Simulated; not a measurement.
# AlRu (Pm-3m): in-plane stress against strain, fitted and tested on a withheld row

System: AlRu (Pm-3m), 1 Al and 1 Ru in the cell. From the study “AlRu (Pm-3m) under biaxial strain in the (001) plane”.

Method: DFT LDA, scalar-relativistic, plane waves, PAW; PAW set soft_1. Settings shared by all rows: cutoff 420 eV. The runs are without spin polarisation, although the cell has an odd electron count. The PAW files were made for PBE; the program adapts parts of them to the functional of the run, but their partial waves stay those of PBE, an approximation that was not tested in this session. Only the zone centre was solved, so an instability at another wavevector cannot show here.

Stress is positive in compression; energies are extrapolated to zero smearing, and E0 is that at rest; the edges not held and the atoms are relaxed in each cell; all runs use 16×16×16 k points and Methfessel-Paxton smearing of 0.2 eV.

The table, with one value held back:

```tsv
strain (%)	in-plane stress (GPa)
-4	15.95
-3	?
-2	7.61
-1	3.72
0	0.00
1	-3.51
2	-6.83
3	-10.00
4	-13.02
```

**Question.** Fit the rows given and predict the in-plane stress at strain = -3 %.

**Law.** Hooke's law makes the stress proportional to the strain at first, and higher-order elasticity bends the line, so a cubic is fitted; stress is positive in compression. In symbols, σ = c0 + c1 x + c2 x² + c3 x³, x in %, with in-plane stress in GPa.

**Fit.** Least squares on 8 rows gives c0 = 0.016102, c1 = -3.6067, c2 = 0.090882 and c3 = -8.7985e-4.

```tsv
strain (%)	computed	fit	computed − fit
-4	15.95	15.953	-0.003
-2	7.61	7.600	0.010
-1	3.72	3.715	0.005
0	0.00	0.016	-0.016
1	-3.51	-3.501	-0.009
2	-6.83	-6.841	0.011
3	-10.00	-10.010	0.010
4	-13.02	-13.013	-0.007
```

The slope at zero strain gives a biaxial modulus of −100 c1 = 361 GPa in the (001) plane.

**Prediction.** At strain = -3 % the law predicts 11.678 GPa. The computed value is 11.66 GPa, 0.018 below the prediction (0.2 % of it). The row lies between fitted rows, so this is an interpolation. The miss is 1.8 times the rms residual of the fit, 0.010.

Wall times in the study that this comes from, which may hold more runs than are used here (LDA, AlRu, 2 atoms, cutoff 420 eV), all on 4 threads of Arm Neoverse V2, shared host:

| run | k-mesh | runs | wall time |
| --- | --- | --- | --- |
| cell relaxation | 6×6×6 | 1 | 0.85 s |
| cell relaxation | 14×14×14 | 1 | 1.9 s |
| cell relaxation | 16×16×16 | 9 | 2.1 to 11 s each |
| DFPT phonons | 16×16×16 | 9 | 6.9 to 22 s each |

[Logs are printed without paths, hosts, clocks, repeated set-up lines and the standing remarks that a program may print on its own settings, such as how far it seeks lower states.]

[Hosts, paths, dates, database ids (printed as entryN), source tags and the programs' standing remarks are cut or masked in the printed files.]
